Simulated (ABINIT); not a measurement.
Two runs on Cs2SnBr6 (Fm-3m).

```xyz
9
Lattice="0.0000 5.4931 5.4931 5.4931 0.0000 5.4931 5.4931 5.4931 0.0000" Properties=species:S:1:pos:R:3 pbc="T T T"
Cs    8.2397    8.2397    8.2397
Cs    2.7466    2.7466    2.7466
Sn    0.0000    0.0000    0.0000
Br    5.4931    5.4931    2.6296
Br    5.4931    5.4931    8.3567
Br    2.6296    5.4931    5.4931
Br    5.4931    2.6296    5.4931
Br    8.3567    5.4931    5.4931
Br    5.4931    8.3567    5.4931
```

The cell and positions are those that the Materials Project relaxed with its own functionals (PBE, PBE+U or r2SCAN), kept fixed. Spin-orbit coupling is left out unless a run names it.

The first (ABINIT, G0W0 on LDA, norm-conserving files, 2×2×2 mesh, 290 bands, screening to 106.1 eV, Godby-Needs plasmon pole) moved the gap on the mesh from 1.22 eV to 3.73 eV.

Question: What gap does the second give (ABINIT, evGW0 on LDA, norm-conserving files, 2×2×2 mesh, 290 bands, screening to 106.1 eV, Godby-Needs plasmon pole, carried to self-consistency)?

4.04 eV, that is +0.30 eV from the first. Updating the levels in G widens the gap a little.

The 2×2×2 mesh is coarse for this cell, which bears on the long-range parts of exchange and screening.

The many-body steps are scalar-relativistic: spin-orbit coupling is not in them.

Measured cost of this study's runs, whether or not they are used above (ABINIT, LDA, Cs2SnBr6, 9 atoms, cutoff 38 Ha), on shared hosts:

| run | k-mesh | bands | screening cutoff | frequencies | hardware | runs | wall time |
| --- | --- | --- | --- | --- | --- | --- | --- |
| SCF | 4×4×4 | – | – | – | 4 MPI ranks of Arm Neoverse V1 | 1 | 7.7 min |
| states at fixed density | 2×2×2 | 318 | – | – | 3 MPI ranks of Arm Neoverse V1 | 1 | 14 min |
| screening | 2×2×2 | 290 | 3.9 Ha | plasmon pole | 4 MPI ranks of Arm Neoverse V1 | 1 | 9.9 min |
| G0W0 self-energy | 2×2×2 | 290 | 3.9 Ha | plasmon pole | 4 MPI ranks of Arm Neoverse V1 | 1 | 50 s |
| evGW0 self-energy, one cycle | 2×2×2 | 290 | 3.9 Ha | plasmon pole | 4 MPI ranks of Arm Neoverse V1 | 4 | 20 min each |

Each time is that of one step. Some steps read the files of earlier runs, which need not all be listed here.

[Paths, hosts, dates, memory and timing lines, banners, echoed tables and standing remarks are left out of the program output.]

[Logs are printed without paths, hosts, clocks, repeated set-up lines and the standing remarks that a program may print on its own settings, such as how far it seeks lower states.]

[Runs of the session that timed out or met a known fault of the program may be left out.]

[Hosts, paths, dates, database ids (printed as entryN), source tags and the programs' standing remarks are cut or masked in the printed files.]

[G0W0 gaps are taken among the corrected bands and points alone; a level outside them can change the order at an edge.]

[Where the unnamed code stands beside ABINIT at settings called matched, ABINIT's density can come from a denser mesh and the files from another edition; pairs whose starting gaps differed by over 0.03 eV were left out, so agreement reads better than it is.]
